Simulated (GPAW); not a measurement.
# A GW chain in GPAW: Bi2Te3 (Tellurobismuthite)

How does a plane-wave GW calculation on Bi2Te3 (Tellurobismuthite) run from the first input to the gap?

Method: LDA and many-body steps on it, plane waves, in GPAW 26.7.0.

**The experiments to reproduce.**

- Gap 170 meV: fundamental gap, upper end of quoted experimental range; earlier experiments; bulk crystal (quoted in “Bulk Band Structure of Bi2Te3”, 2014, arxiv:1403.3050).

- Gap 0.14 eV: indirect optical gap from Tauc plot; FTIR optical absorption; 300 K; ceramic (individual Bi2Te3) (“Metavalently bonded tellurides: the essence of improved thermoelectric performance in elemental Te”, 2024, pmc:11014947).

- Gap 175 ± 10 meV: direct gap in the mirror planes; Landau level spectroscopy, quoted from earlier work; film (quoted in “Electronic band structure of Sb2Te3”, 2023, arxiv:2312.07402).

- Gap 145 meV: indirect bulk gap, separation between bulk valence band and bulk conduction band from ARPES; ARPES (He I, 21.2 eV); 300 K; film (10 quintuple layer MBE film, air-exposed for 5 min so that the conduction band is occupied) on BaF2 (111) (“Intrinsic conduction through topological surface states of insulating Bi2Te3 epitaxial thin films”, 2014, arxiv:1410.1356).

- Gap 130 meV: fundamental gap, lower end of quoted experimental range; earlier experiments; bulk crystal (quoted in “Bulk Band Structure of Bi2Te3”, 2014, arxiv:1403.3050).

This is a selection; 1 further report is not listed.

**1. Set-up**

Symmetry: R-3m, No. 166, trigonal system. Conventional cell: a = 4.386 Å, b = 4.386 Å, c = 30.497 Å, α = 90.00°, β = 90.00°, γ = 120.00°. Nearest to Bi lie 6 Te at 3.07 to 3.25 Å. Nearest to Te lie 6 Bi at 3.25 Å. Te has 3 Bi at 3.07 Å nearest. Farther neighbours and most contacts between anions are not listed.

The cell and positions come from the Crystallography Open Database and are kept as given unless a step says otherwise. Spin-orbit coupling is left out unless a step names it.

**2. Ground state**

This step: GPAW 26.7.0; DFT, LDA, plane waves, PAW.

The ground-state density comes first.

run.py reads:

```python
import json
import numpy as np
from gpaw.mpi import world
from ase import Atoms
from gpaw import GPAW, PW, FermiDirac

atoms = Atoms(['Bi', 'Bi', 'Te', 'Te', 'Te'],
    cell=[[2.1930000000, 1.2661291403, 10.1656666667],
      [-2.1930000000, 1.2661291403, 10.1656666667],
      [0.0000000000, -2.5322582807, 10.1656666667]],
    scaled_positions=[[0.4000000000, 0.4000000000, 0.4000000000],
      [0.6000000000, 0.6000000000, 0.6000000000],
      [0.0000000000, 0.0000000000, 0.0000000000],
      [0.2095000000, 0.2095000000, 0.2095000000],
      [0.7905000000, 0.7905000000, 0.7905000000]],
    pbc=(True, True, True))
calc = GPAW(mode=PW(450),
    xc='LDA',
    kpts={'size': (6, 6, 6), 'gamma': True},
    occupations=FermiDirac(0.001),
    nbands=-8,
    convergence={'density': 1e-6, 'bands': -3},
    maxiter=100,
    txt='gs.txt')
atoms.calc = calc
res = {'energy': atoms.get_potential_energy()}
kpts = calc.get_ibz_k_points()
res['kpts'] = kpts
res['eigenvalues'] = [calc.get_eigenvalues(kpt=k) for k in range(len(kpts))]
res['n_electrons'] = calc.get_number_of_electrons()
calc.write('gs.gpw')

if world.rank == 0:
    with open('result.json', 'w') as f:
        json.dump(res, f, default=lambda x: x.tolist())
```

Started as:

```bash
$ mpirun -n 4 gpaw python run.py
```

Numbers of over 12 decimals in the logs are rounded to 6 here.

Output:

```text
__  _  _
 | _ |_)|_||  |
 |__||  | ||/\| - 26.7.0

Input parameters:
  mode=PW(ecut=450.000000),
  convergence={'density': 1e-06, 'bands': -3},
  kpts=MonkhorstPack(size=(6, 6, 6), gamma=True),
  maxiter=100,
  nbands=-8,
  occupations=Occupations(name='fermi-dirac', width=0.001, fixmagmom=False),
  xc=XC(name='LDA')
  [... matrices ...]
Diagonalizing LCAO Hamiltonian
Converting LCAO to pw mode

       Te

       Bi

       Bi

       Te

       Te

Atoms  # Å, Bohr magnetons
|   | symbol |        x |         y |         z |    initial magnetic moments |
| 0 |     Bi | 0.000000 | -0.000000 | 12.198800 | ( 0.0000,  0.0000,  0.0000) |
| 1 |     Bi | 0.000000 | -0.000000 | 18.298200 | ( 0.0000,  0.0000,  0.0000) |
| 2 |     Te | 0.000000 |  0.000000 |  0.000000 | ( 0.0000,  0.0000,  0.0000) |
| 3 |     Te | 0.000000 | -0.000000 |  6.389122 | ( 0.0000,  0.0000,  0.0000) |
| 4 |     Te | 0.000000 | -0.000000 | 24.107879 | ( 0.0000,  0.0000,  0.0000) |

Unit cell  # Å
| periodic |         x |         y |         z |   lengths |    angles |
|      yes |  2.193000 |  1.266129 | 10.165667 | 10.476312 | 24.166112 |
|      yes | -2.193000 |  1.266129 | 10.165667 | 10.476312 | 24.166112 |
|      yes |  0.000000 | -2.532258 | 10.165667 | 10.476312 | 24.166112 |

Number of symmetries: 12
Symmetry operations  # r_c * U_cc + t_c -> r_c
|    | kind |            matrix            |
|  0 |  E   |  1, 0, 0,  0, 1, 0,  0, 0, 1 |
|  1 |  σ   |  1, 0, 0,  0, 0, 1,  0, 1, 0 |
|  2 |  σ   |  0, 1, 0,  1, 0, 0,  0, 0, 1 |
|  3 |  C3  |  0, 1, 0,  0, 0, 1,  1, 0, 0 |
|  4 |  C3  |  0, 0, 1,  1, 0, 0,  0, 1, 0 |
|  5 |  σ   |  0, 0, 1,  0, 1, 0,  1, 0, 0 |
|  6 |  C2  |  0, 0,-1,  0,-1, 0, -1, 0, 0 |
|  7 |  S6  |  0, 0,-1, -1, 0, 0,  0,-1, 0 |
|  8 |  S6  |  0,-1, 0,  0, 0,-1, -1, 0, 0 |
|  9 |  C2  |  0,-1, 0, -1, 0, 0,  0, 0,-1 |
| 10 |  C2  | -1, 0, 0,  0, 0,-1,  0,-1, 0 |
| 11 |  i   | -1, 0, 0,  0,-1, 0,  0, 0,-1 |

BZ-sampling:
  Number of BZ points: 216
  Number of IBZ points: 32

  Monkhorst-Pack size: [6, 6, 6]
  Monkhorst-Pack shift: [0.083333, 0.083333, 0.083333]

K-points  # in reciprocal-cell coordinates
|     |                                coordinates |     weight |
|   0 | (  0.00000000,   0.00000000,   0.00000000) | 0.00462963 |
|   1 | (  0.16666667,   0.00000000,  -0.16666667) | 0.02777778 |
|   2 | (  0.16666667,   0.00000000,   0.00000000) | 0.02777778 |
|   3 | (  0.16666667,   0.16666667,  -0.16666667) | 0.02777778 |
|   4 | (  0.16666667,   0.16666667,   0.00000000) | 0.02777778 |
|   5 | (  0.16666667,   0.16666667,   0.16666667) | 0.00925926 |
|   6 | (  0.33333333,  -0.16666667,  -0.16666667) | 0.02777778 |
|   7 | (  0.33333333,   0.00000000,  -0.33333333) | 0.02777778 |
|   8 | (  0.33333333,   0.00000000,  -0.16666667) | 0.05555556 |
|   9 | (  0.33333333,   0.00000000,   0.00000000) | 0.02777778 |
| ... |                                            |            |
|  31 | (  0.50000000,   0.50000000,   0.50000000) | 0.00462963 |

Plane wave coefficients: 3698
Cutoff: 450.000000 eV

Spin-components: 1 (collinear spins)
Bands:           32
Projectors:      27
Spin-degeneracy: 2
Datatype:        complex128

  Storage: CPU
  Wave functions: 60_243_968 bytes (15_060_992 per core)
  Projectors: 47_065_600 bytes (11_766_400 per core)
  [... matrices ...]
Parallelization:
  kpt:    4
  domain: 1
  band:   1

Density:
  Valence electrons: 48.0
  Components: 1
  Grid points: [54 54 54]
  Charge: 0.0  # |e|

Potential:
  Grid points: [54 54 54]

species:
  Bi:
    name:    Bismuth
    Z:       83.0
    valence: 15
    core:    68
    charge:  0.0  # [|e|]
    compensation charges:
      type: gauss
      rc: 0.38  # [Å]
      lmax: 2
    cutoffs:
      filter: 2.23  # [Å]
      core: 2.33  # [Å]
    projectors
    | kind |    occ | energy [eV] | rcut [Å] |
    |   6s |  2.000 |     -14.665 |    1.286 |
    |   6p |  3.000 |      -4.777 |    1.275 |
    |   5d | 10.000 |     -27.225 |    1.349 |
    |    s |        |      12.546 |    1.286 |
    |    p |        |      22.434 |    1.275 |
    |    d |        |      -0.013 |    1.349 |

    Using partial waves for Bi as LCAO basis

  Te:
    name:    Tellurium
    Z:       52.0
    valence: 6
    core:    46
    charge:  0.0  # [|e|]
    compensation charges:
      type: gauss
      rc: 0.36  # [Å]
      lmax: 2
    cutoffs:
      filter: 2.09  # [Å]
      core: 3.17  # [Å]
    projectors
    | kind |    occ | energy [eV] | rcut [Å] |
    |   5s |  2.000 |     -15.337 |    1.180 |
    |   5p |  4.000 |      -6.113 |    1.196 |
    |    s |        |      11.875 |    1.180 |
    |    p |        |      21.098 |    1.196 |
    |    d |        |       0.000 |    1.238 |

    Using partial waves for Te as LCAO basis

Reference energy: -1722989.183779  # eV

eigensolver:
  PPCG
  Converge bands: -3
  niter=2

density mixing:
  MSR1-Mixer
  Pratt-step length: 0.05
  Maximum mixing coefficient: 0.75
  Old densities: 10
  SVD Regularization: 0.005
  Good broyden scale: 1.0
  Trust region scale: 1.0
  Backstep threshold: 4.0
  History deletion threshold: 6.0
  Fourier metric: weight=20.0, sigma=0.015

occupation numbers:
  Fermi-Dirac:
    width: 0.0010  # eV

poisson solver:
  ecut: 3600.000000  # eV

xc functional:
  name: None

Initialization done in: 3.691 s

convergence criteria:
- Maximum integral of absolute [dens]ity change: 1e-06 electrons / valence electron
- Maximum [total energy] change in last 3 cyles: 0.0005 eV / valence electron
- Maximum integral of absolute [eigenst]ate change: 4e-08 eV^2 / valence electron
maximum number of iterations: 100

SCF iterations
|iter     |     time |      energy | eigst |  dens |
|iter:   1|  |  -23.669796 | -0.07 |       |
|iter:   2|  |  -23.608876 | -1.60 | -1.35 |
|iter:   3|  |  -23.553379 | -2.15 | -1.40 |
|iter:   4|  |  -23.433672 | -2.26 | -1.60 |
|iter:   5|  |  -23.427797 | -3.40 | -1.96 |
|iter:   6|  |  -23.426408c| -4.02 | -2.31 |
|iter:   7|  |  -23.426496c| -5.25 | -3.21 |
|iter:   8|  |  -23.426527c| -5.80 | -3.67 |
|iter:   9|  |  -23.426528c| -6.92 | -4.60 |
|iter:  10|  |  -23.426529c| -7.91c| -4.83 |
|iter:  11|  |  -23.426529c| -8.53c| -5.40 |
|iter:  12|  |  -23.426529c| -9.05c| -6.20c|

Converged in 12 steps
SCF loop duration: 100.888 s (8.407 s/step)
Energy contributions relative to reference atoms: (reference = -1722989.183779)
  [... matrices ...]
Energy contributions:
  Kinetic:          50.267144
  Coulomb:         -49.194094
  Zero:             -2.435295
  External:          0.000000
  Xc:              -22.064283
  Entropy:          -0.000000
  Spinorbit:         0.000000
  ----------------------------
  Free energy:     -23.426529
  Extrapolated:    -23.426529

dipole moment: (-0.000000, 0.000000, -130.901659)  # |e|*Ang

Fermi level: 5.775
Eigenvalues  # (at kpt = [0.000, 0.000, 0.000])
| band index |      eig [eV] | occ [0-2] |
|          0 |       -17.593 |     2.000 |
|        ... |               |           |
|         16 |         3.559 |     2.000 |
|         17 |         3.919 |     2.000 |
|         18 |         3.919 |     2.000 |
|         19 |         3.947 |     2.000 |
|         20 |         3.947 |     2.000 |
|         21 |         4.805 |     2.000 |
|         22 |         4.805 |     2.000 |
|         23 |         5.661 |     2.000 |
|         24 |         5.844 |     0.000 |
|         25 |         6.267 |     0.000 |
|         26 |         6.267 |     0.000 |
|         27 |         7.566 |     0.000 |
|         28 |         7.715 |     0.000 |
|         29 |         7.715 |     0.000 |
|         30 |        10.489 |     0.000 |
|         31 |        10.965 |     0.000 |

Gap: 0.182 eV
Transition (v -> c):
  (s=0, k=0, n=23, [0.00, 0.00, 0.00]) -> (s=0, k=0, n=24, [0.00, 0.00, 0.00])
No difference between direct/indirect transitions
# Writing to gs.gpw (mode='')
  [... matrices ...]
```

Run time: 1.8 min. Hardware: 4 MPI ranks of Arm Neoverse V1, shared host; peak memory 1.3 GiB; 7.1 min of CPU time.

This step gave:

```yaml
total_energy: -23.43 eV
gap: 0.1822 eV
k_of_the_valence_top: 0, 0, 0
k_of_the_conduction_bottom: 0, 0, 0
least_direct_gap: 0.1822 eV
```

The gap is direct, at Γ.

**3. Bands along the symmetry lines**

The cheap functional maps the bands first; the places of the edges decide which points the dearer methods must see.

run.py reads:

```python
import json
import numpy as np
from gpaw.mpi import world
from gpaw import GPAW

path = [[0.000000, 0.000000, 0.000000],
    [0.062500, 0.062500, 0.062500],
    [0.125000, 0.125000, 0.125000],
    [0.187500, 0.187500, 0.187500],
    [0.250000, 0.250000, 0.250000],
    [0.312500, 0.312500, 0.312500],
    [0.375000, 0.375000, 0.375000],
    [0.437500, 0.437500, 0.437500],
    [0.500000, 0.500000, 0.500000],
    [0.540374, 0.459626, 0.500000],
    [0.580748, 0.419252, 0.500000],
    [0.621122, 0.378878, 0.500000],
    [0.661496, 0.338504, 0.500000],
    [0.701870, 0.298130, 0.500000],
    [0.742244, 0.257756, 0.500000],
    [0.782618, 0.217382, 0.500000],
    [0.822992, 0.177008, 0.500000],
    [0.500000, -0.177008, 0.177008],
    [0.500000, -0.154882, 0.154882],
    [0.500000, -0.132756, 0.132756],
    [0.500000, -0.110630, 0.110630],
    [0.500000, -0.088504, 0.088504],
    [0.500000, -0.066378, 0.066378],
    [0.500000, -0.044252, 0.044252],
    [0.500000, -0.022126, 0.022126],
    [0.500000, 0.000000, 0.000000],
    [0.437500, 0.000000, 0.000000],
    [0.375000, 0.000000, 0.000000],
    [0.312500, 0.000000, 0.000000],
    [0.250000, 0.000000, 0.000000],
    [0.187500, 0.000000, 0.000000],
    [0.125000, 0.000000, 0.000000],
    [0.062500, 0.000000, 0.000000],
    [0.000000, 0.000000, 0.000000],
    [0.042313, -0.042313, 0.000000],
    [0.084626, -0.084626, 0.000000],
    [0.126939, -0.126939, 0.000000],
    [0.169252, -0.169252, 0.000000],
    [0.211565, -0.211565, 0.000000],
    [0.253878, -0.253878, 0.000000],
    [0.296191, -0.296191, 0.000000],
    [0.338504, -0.338504, 0.000000],
    [0.661496, 0.000000, 0.338504],
    [0.641309, 0.000000, 0.358691],
    [0.621122, 0.000000, 0.378878],
    [0.600935, 0.000000, 0.399065],
    [0.580748, 0.000000, 0.419252],
    [0.560561, 0.000000, 0.439439],
    [0.540374, 0.000000, 0.459626],
    [0.520187, 0.000000, 0.479813],
    [0.500000, 0.000000, 0.500000],
    [0.437500, 0.000000, 0.437500],
    [0.375000, 0.000000, 0.375000],
    [0.312500, 0.000000, 0.312500],
    [0.250000, 0.000000, 0.250000],
    [0.187500, 0.000000, 0.187500],
    [0.125000, 0.000000, 0.125000],
    [0.062500, 0.000000, 0.062500],
    [0.000000, 0.000000, 0.000000]]
calc = GPAW('gs.gpw').fixed_density(kpts=path,
    symmetry='off',
    nbands=34,
    convergence={'bands': 30},
    txt='bands.txt')
res = {}
kpts = calc.get_ibz_k_points()
res['kpts'] = kpts
res['eigenvalues'] = [calc.get_eigenvalues(kpt=k) for k in range(len(kpts))]
res['n_electrons'] = calc.get_number_of_electrons()

if world.rank == 0:
    with open('result.json', 'w') as f:
        json.dump(res, f, default=lambda x: x.tolist())
```

Started as:

```bash
$ mpirun -n 4 gpaw python run.py
```

Output:

```text
Diagonalizing LCAO Hamiltonian
Converting LCAO to pw mode
convergence criteria:
- Maximum integral of absolute [eigenst]ate change: 4e-08 eV^2 / valence electron
maximum number of iterations: 100

SCF iterations
|iter     |     time |      energy | eigst |  dens |
|iter:   1|  |             | +0.14 |       |
|iter:   2|  |             | -1.14 |       |
|iter:   3|  |             | -2.88 |       |
|iter:   4|  |             | -4.43 |       |
|iter:   5|  |             | -5.94 |       |
|iter:   6|  |             | -7.30 |       |
|iter:   7|  |             | -7.93c|       |
SCF steps: 7
  __  _  _
 | _ |_)|_||  |
 |__||  | ||/\| - 26.7.0

Input parameters:
  mode=PW(ecut=450.000000),
  convergence={'bands': 30},
  gpts=array([54, 54, 54]),
  kpts=KPoints(kpts=array([[ 0.      ,  0.      ,  0.      ],
         [ 0.0625  ,  0.0625  ,  0.0625  ],
         [ 0.125   ,  0.125   ,  0.125   ],
         [ 0.1875  ,  0.1875  ,  0.1875  ],
[...]
[ 0.540374,  0.459626,  0.5     ],
         [ 0.580748,  0.419252,  0.5     ],
         [ 0.621122,  0.378878,  0.5     ],
[...]
[ 0.5     , -0.177008,  0.177008],
         [ 0.5     , -0.154882,  0.154882],
         [ 0.5     , -0.132756,  0.132756],
[...]
[ 0.5     , -0.088504,  0.088504],
         [ 0.5     , -0.066378,  0.066378],
         [ 0.5     , -0.044252,  0.044252],
         [ 0.5     , -0.022126,  0.022126],
[...]
[ 0.296191, -0.296191,  0.      ],
         [ 0.338504, -0.338504,  0.      ],
         [ 0.661496,  0.      ,  0.338504],
         [ 0.641309,  0.      ,  0.358691],
         [ 0.621122,  0.      ,  0.378878],
[...]
[ 0.540374,  0.      ,  0.459626],
         [ 0.520187,  0.      ,  0.479813],
[...]
[ 0.125   ,  0.      ,  0.125   ],
         [ 0.0625  ,  0.      ,  0.0625  ],
         [ 0.      ,  0.      ,  0.      ]])),
  maxiter=100,
  nbands=34,
  occupations=Occupations(name='fermi-dirac', width=0.001, fixmagmom=False),
  parallel={},
  symmetry=Symmetry(point_group=False, time_reversal=False),
  xc=XC(name='LDA')
  [... matrices ...]
timing:  # [seconds]
  Total: 0.027  # ━━━━━━━━━━━━━━━━━━━━━━━━━━━━━━━━━━━━━━━━━━━━━━━━━━━━━━━━━━━
```

Wall time 1.9 min (4 MPI ranks); peak memory 1.8 GiB.

This step gave:

* gap: 0.1822 eV
* k of the valence top: 0, 0, 0
* k of the conduction bottom: 0, 0, 0
* least direct gap: 0.1822 eV

The gap is 0.182 eV, as in the run before at this level.

The electronic bands at the labelled points (eV, zero at the top of the highest filled band):

```tsv
point	band 21	band 22	band 23	band 24	band 25	band 26	band 27	band 28
Γ	-1.71	-0.86	-0.86	0.00	0.18	0.61	0.61	1.90
halfway	-1.57	-0.98	-0.98	-0.31	0.54	0.81	0.81	1.79
T	-1.43	-1.15	-1.15	-0.49	0.78	1.09	1.09	1.59
halfway	-1.68	-1.52	-1.23	-1.22	1.52	1.96	2.01	2.14
H2	-2.58	-1.95	-0.98	-0.78	1.13	1.40	2.47	3.18
jump to H0	-2.58	-1.95	-0.98	-0.78	1.13	1.40	2.47	3.18
halfway	-2.37	-2.19	-1.81	-1.58	2.11	2.15	2.68	2.76
L	-2.92	-2.42	-0.91	-0.50	0.49	1.01	2.70	2.73
halfway	-2.04	-0.98	-0.89	-0.62	0.94	1.36	1.42	2.45
Γ	-1.71	-0.86	-0.86	0.00	0.18	0.61	0.61	1.90
halfway	-2.49	-0.86	-0.84	-0.44	0.78	1.28	1.35	2.71
S0	-2.99	-1.63	-1.39	-0.65	1.01	1.95	2.00	3.57
jump to S2	-2.99	-1.63	-1.39	-0.65	1.01	1.95	2.00	3.57
halfway	-3.14	-0.95	-0.61	-0.57	0.80	0.85	1.18	3.22
F	-2.00	-1.85	-1.54	-0.95	0.79	1.47	2.01	2.58
halfway	-1.82	-1.39	-1.28	-1.28	1.50	1.69	1.92	2.34
Γ	-1.71	-0.86	-0.86	0.00	0.18	0.61	0.61	1.90
```

**4. Empty states on the mesh, 4×4×4 mesh, 580 bands**

The sums over transitions need many empty states on a uniform mesh; this step solves for them.

run.py reads:

```python
import json
import numpy as np
from gpaw.mpi import world
from gpaw import GPAW

calc = GPAW('gs.gpw').fixed_density(kpts={'size': (4, 4, 4), 'gamma': True},
    parallel={'domain': 1, 'band': 1},
    txt='nscf.txt')
calc.diagonalize_full_hamiltonian(nbands=580)
calc.write('full.gpw', mode='all')
res = {}
kpts = calc.get_ibz_k_points()
res['kpts'] = kpts
res['eigenvalues'] = [calc.get_eigenvalues(kpt=k) for k in range(len(kpts))]
res['n_electrons'] = calc.get_number_of_electrons()

if world.rank == 0:
    with open('result.json', 'w') as f:
        json.dump(res, f, default=lambda x: x.tolist())
```

Started as:

```bash
$ mpirun -n 4 gpaw python run.py
```

Output:

```text
Diagonalizing LCAO Hamiltonian
Converting LCAO to pw mode
convergence criteria:
- Maximum integral of absolute [eigenst]ate change: 4e-08 eV^2 / valence electron
maximum number of iterations: 100

SCF iterations
|iter     |     time |      energy | eigst |  dens |
|iter:   1|  |             | -0.11 |       |
|iter:   2|  |             | -1.44 |       |
|iter:   3|  |             | -3.19 |       |
|iter:   4|  |             | -4.49 |       |
|iter:   5|  |             | -5.46 |       |
|iter:   6|  |             | -6.41 |       |
|iter:   7|  |             | -7.25 |       |
|iter:   8|  |             | -7.92c|       |
SCF steps: 8
  __  _  _
 | _ |_)|_||  |
 |__||  | ||/\| - 26.7.0

Input parameters:
  mode=PW(ecut=450.000000),
  convergence={'density': 1e-06, 'bands': -3},
  gpts=array([54, 54, 54]),
  kpts=MonkhorstPack(size=(4, 4, 4), gamma=True),
  maxiter=100,
  nbands=32,
  occupations=Occupations(name='fermi-dirac', width=0.001, fixmagmom=False),
  parallel={'domain': 1, 'band': 1},
  xc=XC(name='LDA')
Matrix size: 3686x3686
# Writing to full.gpw (mode='all')
  [... matrices ...]

timing:  # [seconds]
  Total: 265.141  # ━━━━━━━━━━━━━━━━━━━━━━━━━━━━━━━━━━━━━━━━━━━━━━━━━━━━━━━━━
```

Elapsed: 5 min, on 4 MPI ranks; peak memory 6.2 GiB; 20 min of CPU time.

Numbers from this step:

```
gap                                                           : 0.1822 eV
k of the valence top                                          : 0, 0, 0
k of the conduction bottom                                    : 0, 0, 0
least direct gap                                              : 0.1822 eV
k points computed                                             : 13
lowest point of the top converged band, above the valence top : 116.1423 eV
```

On this mesh the gap is 0.182 eV.

[end of part 1 of 2]

[Paths, hosts, dates, memory and timing lines, banners, echoed tables and standing remarks are left out of the program output.]

[Logs are printed without paths, hosts, clocks, repeated set-up lines and the standing remarks that a program may print on its own settings, such as how far it seeks lower states.]

[Runs of the session that timed out or met a known fault of the program may be left out.]

[Hosts, paths, dates, database ids (printed as entryN), source tags and the programs' standing remarks are cut or masked in the printed files.]
